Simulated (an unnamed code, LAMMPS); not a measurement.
## Hybrid functionals on amorphous Ga2O3 (100 atoms)

Wanted: a ladder of functionals for amorphous Ga2O3 (100 atoms) at one geometry.

Calculated with the unnamed code; Kohn-Sham DFT, PBE, PAW (set soft_2), plane waves.

**Experiments to compare with.** The optical band gap of a magnetron-sputtered, nitrogen-annealed Ga2O3 film, amorphous by X-ray diffraction but with some nanocrystallites and oxygen deficiency, was obtained from its UV-visible transmittance (“Ultra‐High Performance Amorphous Ga2O3 Photodetector Arrays for Solar‐Blind Imaging”, 2021, PMC8529488): optical gap 4.98 eV.

### Step 1. Set-up

The cell holds 100 atoms: 40 Ga and 60 O. Cell: a = 10.056 Å, b = 10.056 Å, c = 10.056 Å, α = 90.0°, β = 90.0°, γ = 90.0°. 100 atoms (40 Fe, 60 O) placed at random at 4.44 g/cm³, melted at 5000 K for 10 ps at fixed volume with the Morse and Coulomb pair potential with partial charges (Pedone, Malavasi, Menziani, Cormack and Segre, J. Phys. Chem. B 110, 11780 (2006)). Quenched from 5000 K to 300 K at 200 K/ps and fixed volume, held 10 ps at zero pressure, then minimised at fixed cell. Then Fe was replaced by Ga and the cell scaled by 1.003 (the potential has no terms for the new elements, so the cell is a start for a DFT relaxation).

Limits known from the start: The quench rate of 200 K/ps far exceeds what a furnace or splat quench reaches, so expect more defects and frozen-in strain than in a real sample. The network of bonds at the start is that of the classical potential that made the cell, and needn't be the one that DFT or experiment would give. The Brillouin zone is sampled at Γ only, in a cell whose shortest periodic width is 10 Å.

### Step 2. Making the structure

A classical potential makes the cell, at a small fraction of what the same run would cost in DFT.

This step: classical MD, Morse and Coulomb pair potential with partial charges (Pedone, Malavasi, Menziani, Cormack and Segre, J. Phys. Chem. B 110, 11780 (2006)) (LAMMPS 22 Jul 2025 - Update 4).

in.lmp reads:

```
# melt-quench of Fe40O60
units metal
atom_style charge
boundary p p p
region box block 0 10.6133 0 10.6133 0 10.6133
create_box 2 box
mass 1 55.8450   # Fe
mass 2 15.9990   # O
create_atoms 1 random 40 525667 NULL overlap 1.5 maxtry 2000
create_atoms 2 random 60 525674 NULL overlap 1.5 maxtry 2000
pair_style hybrid/overlay pedone 5.5 coul/long 8.0
pair_coeff * * coul/long
pair_coeff 1 2 pedone 0.418981 1.620376 2.382183 2   # Fe-O
pair_coeff 2 2 pedone 0.042395 1.379316 3.618701 22   # O-O
set type 1 charge 1.8
set type 2 charge -1.2
kspace_style pppm 1.0e-4
neigh_modify delay 0 every 1 check yes
thermo_style custom step time temp pe press density
thermo_modify norm yes
timestep 0.002
thermo 100
min_style cg
minimize 1e-4 1e-4 200 2000
reset_timestep 0
velocity all create 5000 525668 mom yes dist gaussian
fix lim all nve/limit 0.05
fix lan all langevin 5000 5000 0.2 525669 zero yes
thermo 500
run 1000 post no
unfix lim
unfix lan
thermo 833
fix md all nvt temp 5000 5000 0.2
run 5000 post no
unfix md
thermo 1175
fix md all nvt temp 5000 300 0.2
run 11750 post no
unfix md
thermo 1666
fix md all npt temp 300 300 0.2 iso 0 0 2
run 5000 post no
unfix md
thermo 100
min_style cg
minimize 0 1e-3 2000 20000
write_dump all custom glass.dump id type xs ys zs modify sort id
```

Launch:

```
lmp -in in.lmp -log none -nocite
```

Numbers of over 12 decimals in the logs are rounded to 6 here.

Log:

```text
LAMMPS (22 Jul 2025 - Update 4)
Created orthogonal box = (0 0 0) to (10.6133 10.6133 10.6133)
Created 40 atoms
Created 60 atoms
PPPM initialization ...
  G vector (1/distance) = 0.38486311
  grid = 12 12 12
  estimated relative force accuracy = 4.7705774e-05
   Step          Time           Temp          PotEng         Press         Density
         0   0              0             -2.6254022      699915.94      4.4360588
        69   0.138          0             -13.101578     -142884.46      4.4360588
Minimization stats:
  Stopping criterion = energy tolerance
[... 37 lines left out ...]
     21658   43.316         311.43507     -13.330945      11825.061      5.3033108
     22750   45.5           349.86599     -13.332136     -6654.977       5.2626472
   Step          Time           Temp          PotEng         Press         Density
     22750   45.5           349.86599     -13.332127     -6647.8326      5.2626472
     22760   45.52          349.86599     -13.36786      -15245.72       5.2626472
Minimization stats:
  Stopping criterion = linesearch alpha is zero
  Energy initial, next-to-last, final =
     -13.3321265529782  -13.3678596698302  -13.3678596698302
  Force two-norm initial, final = 11.307719 0.64292373
  Iterations, force evaluations = 10 55
```

### Step 3. Plane-wave single point

This run is the reference for what follows, at a cutoff of 420 eV.

input.yaml reads:

```yaml
crystal:
  lattice:
    - [10.05578, 0.0, 0.0]
    - [0.0, 10.05578, 0.0]
    - [0.0, 0.0, 10.05578]
  atoms:
    - { symbol: Ga, position: [0.61396, 0.10328, 0.06539] }
    - { symbol: Ga, position: [0.80453, 0.86406, 0.63278] }
    - { symbol: Ga, position: [0.92691, 0.33734, 0.64869] }
    - { symbol: Ga, position: [0.5072, 0.48962, 0.0223] }
    - { symbol: Ga, position: [0.72167, 0.55081, 0.77009] }
    - { symbol: Ga, position: [0.97923, 0.11581, 0.90678] }
    - { symbol: Ga, position: [0.45965, 0.3118, 0.80366] }
    - { symbol: Ga, position: [0.30507, 0.73795, 0.42522] }
    - { symbol: Ga, position: [0.98509, 0.51412, 0.00398] }
    - { symbol: Ga, position: [0.17098, 0.83478, 0.12774] }
    - { symbol: Ga, position: [0.52266, 0.92588, 0.6114] }
    - { symbol: Ga, position: [0.69921, 0.10757, 0.76416] }
    - { symbol: Ga, position: [0.76808, 0.32826, 0.94765] }
    - { symbol: Ga, position: [0.78815, 0.36192, 0.2676] }
    - { symbol: Ga, position: [0.81617, 0.10179, 0.41131] }
    - { symbol: Ga, position: [0.0365, 0.0633, 0.63662] }
    - { symbol: Ga, position: [0.02174, 0.55149, 0.31715] }
    - { symbol: Ga, position: [0.57662, 0.65336, 0.42326] }
    - { symbol: Ga, position: [0.35485, 0.14166, 0.58927] }
    - { symbol: Ga, position: [0.31219, 0.06097, 0.89485] }
    - { symbol: Ga, position: [0.95655, 0.81844, 0.88643] }
    - { symbol: Ga, position: [0.23222, 0.60595, 0.94175] }
    - { symbol: Ga, position: [0.10274, 0.26062, 0.13398] }
    - { symbol: Ga, position: [0.75343, 0.66384, 0.17054] }
    - { symbol: Ga, position: [0.02424, 0.81732, 0.40781] }
    - { symbol: Ga, position: [0.29064, 0.44063, 0.5083] }
    - { symbol: Ga, position: [0.89222, 0.92355, 0.16426] }
    - { symbol: Ga, position: [0.22335, 0.84943, 0.70551] }
    - { symbol: Ga, position: [0.41917, 0.62072, 0.69969] }
    - { symbol: Ga, position: [0.0659, 0.59088, 0.66037] }
    - { symbol: Ga, position: [0.45348, 0.81154, 0.12258] }
    - { symbol: Ga, position: [0.81475, 0.57127, 0.49707] }
    - { symbol: Ga, position: [0.06966, 0.27331, 0.42173] }
    - { symbol: Ga, position: [0.28694, 0.52543, 0.21878] }
    - { symbol: Ga, position: [0.41112, 0.24795, 0.25994] }
    - { symbol: Ga, position: [0.17527, 0.3308, 0.83651] }
    - { symbol: Ga, position: [0.65613, 0.79432, 0.90662] }
    - { symbol: Ga, position: [0.57969, 0.97672, 0.33706] }
    - { symbol: Ga, position: [0.24307, 0.01534, 0.3565] }
    - { symbol: Ga, position: [0.58115, 0.3293, 0.5365] }
    - { symbol: O, position: [0.14984, 0.45776, 0.09463] }
    - { symbol: O, position: [0.07585, 0.94218, 0.26745] }
    - { symbol: O, position: [0.19179, 0.19624, 0.98046] }
    - { symbol: O, position: [0.00261, 0.97029, 0.01882] }
    - { symbol: O, position: [0.95907, 0.22264, 0.26654] }
    - { symbol: O, position: [0.69584, 0.5436, 0.32109] }
    - { symbol: O, position: [0.95533, 0.30068, 0.00286] }
    - { symbol: O, position: [0.37242, 0.97453, 0.71191] }
    - { symbol: O, position: [0.17583, 0.13022, 0.50862] }
    - { symbol: O, position: [0.17261, 0.42327, 0.3462] }
    - { symbol: O, position: [0.50112, 0.09776, 0.21692] }
    - { symbol: O, position: [0.54474, 0.18733, 0.65983] }
    - { symbol: O, position: [0.68727, 0.25548, 0.40029] }
    - { symbol: O, position: [0.56545, 0.65877, 0.80096] }
    - { symbol: O, position: [0.3378, 0.65795, 0.09117] }
    - { symbol: O, position: [0.91136, 0.42224, 0.42133] }
    - { symbol: O, position: [0.92552, 0.19073, 0.53172] }
    - { symbol: O, position: [0.02621, 0.23089, 0.76713] }
    - { symbol: O, position: [0.80784, 0.74271, 0.78274] }
    - { symbol: O, position: [0.30205, 0.71688, 0.81105] }
    - { symbol: O, position: [0.46141, 0.75593, 0.55197] }
    - { symbol: O, position: [0.34561, 0.45245, 0.89864] }
    - { symbol: O, position: [0.40039, 0.57326, 0.3761] }
    - { symbol: O, position: [0.29717, 0.91883, 0.01939] }
    - { symbol: O, position: [0.67828, 0.99848, 0.51072] }
    - { symbol: O, position: [0.99337, 0.65144, 0.48544] }
    - { symbol: O, position: [0.23108, 0.17972, 0.25593] }
    - { symbol: O, position: [0.8135, 0.79957, 0.03335] }
    - { symbol: O, position: [0.29923, 0.22934, 0.74172] }
    - { symbol: O, position: [0.15693, 0.68039, 0.28848] }
    - { symbol: O, position: [0.76505, 0.12347, 0.94994] }
    - { symbol: O, position: [0.75766, 0.02037, 0.24696] }
    - { symbol: O, position: [0.13744, 0.00011, 0.7871] }
    - { symbol: O, position: [0.88678, 0.51423, 0.6712] }
    - { symbol: O, position: [0.48502, 0.16512, 0.92922] }
    - { symbol: O, position: [0.05316, 0.76659, 0.72868] }
    - { symbol: O, position: [0.07355, 0.70756, 0.01041] }
    - { symbol: O, position: [0.1935, 0.86941, 0.50804] }
    [... 16 atom lines left out ...]
    - { symbol: O, position: [0.90386, 0.51227, 0.17841] }
    - { symbol: O, position: [0.65247, 0.49725, 0.5741] }
    - { symbol: O, position: [0.771, 0.28402, 0.74148] }
    - { symbol: O, position: [0.42282, 0.43897, 0.64798] }
    - { symbol: O, position: [0.57424, 0.91627, 0.02773] }
    - { symbol: O, position: [0.41842, 0.40084, 0.16316] }
kpoints:
  mp_grid: { grid: [1, 1, 1] }
hamiltonian:
  xc: pbe
scf:
  occupations: { method: fixed }
output:
  forces: true
  stress: true
  populations: true
  dos:
    method: { smearing: { sigma: 0.08 } }
    de: 0.1
    projected: { site_lists: { Ga: [Ga], O: [O] } }
  eigenvalues: true
  write_density: true
  write_potential: true
  volumetric_format: npy
```

Launch:

```
dft run input.yaml --threads 4 --pin off --max-ram 8192MiB --backend cpu --events-out ev --progress --plain --runs-dir out
```

Log:

```text
Engine: dft, aarch64-unknown-linux-gnu
Pseudopotentials: kind: paw
Pseudopotential: Ga, paw, valence charge 13, recommended cutoff 420 eV (normal), Ga.paw
Pseudopotential: O, paw, valence charge 6, recommended cutoff 420 eV (normal), O.paw
[... 5 lines on functional and potentials left out ...]
Crystal: 100 atoms, lattice volume = 1016.828 Å³
Basis set: ecut = 420 eV, 19933 PW (Γ), exchange–correlation on 144×144×144 points (8 copies of the dense FFT grid, shifted against one another)
Bands: 540, of which v1, the nominal top of the filled ones, is band 440 counted from 1 (439 counted from 0)
Symmetry: 1 space group operations
Space group: P1 (ITA 1), of the structure as read, at distance tolerance 1.0e-4 Å
k-points: 1
[... 5 lines on functional and potentials left out ...]
Initial density: superposition of atomic densities (neutral atoms: chi_scale 0, normalization atom), corrected by the library's trained network
Initial wavefunctions: pseudopotential atomic-orbital guess
Functional: x = pbe(κ = 0.804, μ = 0.219515), c = pbe(β = 0.066725)
SCF iter   1: F=—  HF=-185379.694269 eV  |F-HF|=—  |Δ(HF+E_count)|=         —  Δρ=2.78e-3  dr2=9.90e-2  ethr=1.77e-3  ⟨swp⟩=4.0  Hψ=1619  notcnv=0  defer=98
preconditioner: auto → Resta (q_TF=auto, 2.663 Å⁻¹)  ε∞=4.9  [insulator: Δε(μ)=1.536 eV  Ē_g=17.461 eV  n_scr=340 (ndim 8)  ℏωp=34.5 eV  f_vac=0.028  ε∞_Penn≈4.9]
SCF iter   2: F=—  HF=-185379.682559 eV  |F-HF|=—  |Δ(HF+E_count)|=   1.17e-2  Δρ=1.45e-3  dr2=1.86e-2  ethr=1.13e-5  ⟨swp⟩=2.0  Hψ=1062  notcnv=0  defer=98
SCF iter   3: F=—  HF=-185379.683381 eV  |F-HF|=—  |Δ(HF+E_count)|=   8.23e-4  Δρ=6.00e-4  dr2=5.53e-3  ethr=2.12e-6  ⟨swp⟩=2.0  Hψ=844  notcnv=0  defer=98
SCF iter   4: F=—  HF=-185379.683165 eV  |F-HF|=—  |Δ(HF+E_count)|=   2.16e-4  Δρ=1.92e-4  dr2=3.24e-4  ethr=6.28e-7  ⟨swp⟩=2.0  Hψ=631  notcnv=0  defer=98
SCF iter   5: F=—  HF=-185379.683177 eV  |F-HF|=—  |Δ(HF+E_count)|=   1.18e-5  Δρ=1.01e-4  dr2=8.82e-5  ethr=3.68e-8  ⟨swp⟩=2.0  Hψ=888  notcnv=0  defer=93
SCF iter   6: F=—  HF=-185379.684695 eV  |F-HF|=—  |Δ(HF+E_count)|=   1.52e-3  Δρ=2.82e-5  dr2=6.93e-6  ethr=1.00e-8  ⟨swp⟩=2.0  Hψ=927  notcnv=0  defer=92
SCF iter   7: F=—  HF=-185379.684697 eV  |F-HF|=—  |Δ(HF+E_count)|=   1.49e-6  Δρ=1.46e-5  dr2=1.90e-6  ethr=7.87e-10  ⟨swp⟩=2.0  Hψ=875  notcnv=0  defer=92
SCF iter   8: F=—  HF=-185379.684697 eV  |F-HF|=—  |Δ(HF+E_count)|=   5.45e-7  Δρ=5.27e-6  dr2=2.92e-7  ethr=2.16e-10  ⟨swp⟩=2.0  Hψ=836  notcnv=0  defer=92
SCF iter   9: F=-185379.684698 eV  HF=-185379.684698 eV  |F-HF|=4.11e-8  |Δ(HF+E_count)|=   1.69e-7  Δρ=3.10e-6  dr2=8.62e-8  ethr=1.14e-11  ⟨swp⟩=16.0  Hψ=4232  notcnv=0
SCF 1 converged in 9 iterations: F = -185379.684698 eV  dr2 = 8.62e-8
  greatest PAW one-centre occupation: 0.998 electrons in one spin orbital (limit 2), on the Ga atom at site 31 (counted from 0), in its partial waves of l = 2
SCF converged after 9 iterations
Free energy (F): -185379.684698 eV
Harris-Foulkes:  -185379.684698 eV  (|F-HF|=4.11e-8)
Internal energy: -185379.684698 eV  (E = F + TS)
E sigma→0 (E₀):  -185379.684698 eV
Fermi energy:    9.031484 eV
--- Per-component energies (eV) ---
  E_band       = -548.413963
  E_kinetic    = 15195.457638
  E_local      = -89791.780859  (includes V_loc(G=0)·N_el)
  E_nonlocal   = 20218.901711
  E_hartree    = 40499.464950
  E_xc         = -7120.118645
  E_vxc        = -7898.211388  (∫ρ·V_xc dr)
  E_paw        = -89441.296527  (= ΣΔE_a)
  E_vpaw       = -19271.862050  (= ΣTr[D̂ρ^β])
  E_aug_tail   = 0.143476  (compensation charges beyond the density's cutoff)
  E_ewald      = -74940.456443
  E_smearing   = -0.000000  (= −TS)
  E_closure    = -0.000000  (closes the sum)
  Σ components = -185379.684698   (vs F -185379.684698, Δ=0.00e0)
--- Forces (eV/Å), atoms counted from 1 ---
  atom   1  Ga    -0.23068262     0.64407342    -0.60649252
  atom   2  Ga    -0.29503816    -0.01167462    -0.35247578
  atom   3  Ga    -0.48139887    -0.49071150     0.32547801
  atom   4  Ga    -0.25558723    -0.48519889    -0.09459130
  atom   5  Ga    -0.16621268     0.19589951     0.00464681
  atom   6  Ga    -0.33935689     0.63568129     0.51932151
  atom   7  Ga    -0.11100007    -0.14762362     0.02852167
  atom   8  Ga    -0.41760645    -0.55013574     0.13887910
  atom   9  Ga     0.36363065    -0.62015448     0.65123512
  atom  10  Ga    -0.03435885    -0.07794534     0.63764616
  atom  11  Ga    -0.35090595    -0.29857840    -0.49792969
  atom  12  Ga     0.61257063     0.56040241     0.43096212
  atom  13  Ga     0.31435841    -0.23283107     0.46807207
  atom  14  Ga    -0.00114082     0.11895597     0.37402977
[...]
atom  99  O     -0.23603350    -0.29642681    -0.07504106
  atom 100  O      0.14701912     0.00948665     0.08500657
  max |Σ_I F_I| component: 7.33e-5 eV/Å
--- Stress (GPa, compression-positive) ---
        6.565123      -0.942678      -2.688542
       -0.942678       3.622894       1.390822
       -2.688542       1.390822       3.462841
  P = ⅓ Tr σ = 4.5503 GPa (45.503 kbar)
--- Band table (eV) ---
  k-point 0: bands = ["-10.5426", "-10.0893", "-10.0293", "-9.8877", [... 524 levels ...], "19.5462", "19.5594", "19.6092", "19.7081", "19.7484", "19.8019", "19.8172", "19.9116", "19.9503", "19.9879", "20.0024", "20.0669"]
--- Löwdin populations: 100 sites ---
  site symbol       q [e]
     0     Ga     11.9805
     1     Ga     11.9746
     2     Ga     11.9589
[...]
99      O      6.6283
  spilling = 0.003100 (of n_electrons = 880.000000)
```

Run time: 25 s. Hardware: 4 threads of Arm Neoverse V2, shared host; peak memory 1.7 GiB.

Reading the cycles: dr2 is the Hartree energy of the density residual (eV), the measure of convergence; HF is the Harris–Foulkes estimate of the energy, which meets the free energy F at convergence.

Read from the output:

| Item | Value |
| --- | --- |
| free energy | -185379.6847 eV |
| free energy per atom | -1853.7968 eV/atom |
| SCF cycles | 9 |
| pressure | 4.55 GPa |
| r.m.s. force component | 0.3685 eV/Å |
| longest force | 1.32 eV/Å |
| Fermi energy | 9.031 eV |
| gap (highest filled to lowest empty level) | 1.532 eV |
| spilling of the projection | 0.0031 |

The r.m.s. force component of 0.37 eV/Å and the pressure of 4.6 GPa set the scale for the differences below.

[end of part 1 of 4]

[Logs are printed without paths, hosts, clocks, repeated set-up lines and the standing remarks that a program may print on its own settings, such as how far it seeks lower states.]

[Hosts, paths, dates, database ids (printed as entryN), source tags and the programs' standing remarks are cut or masked in the printed files.]
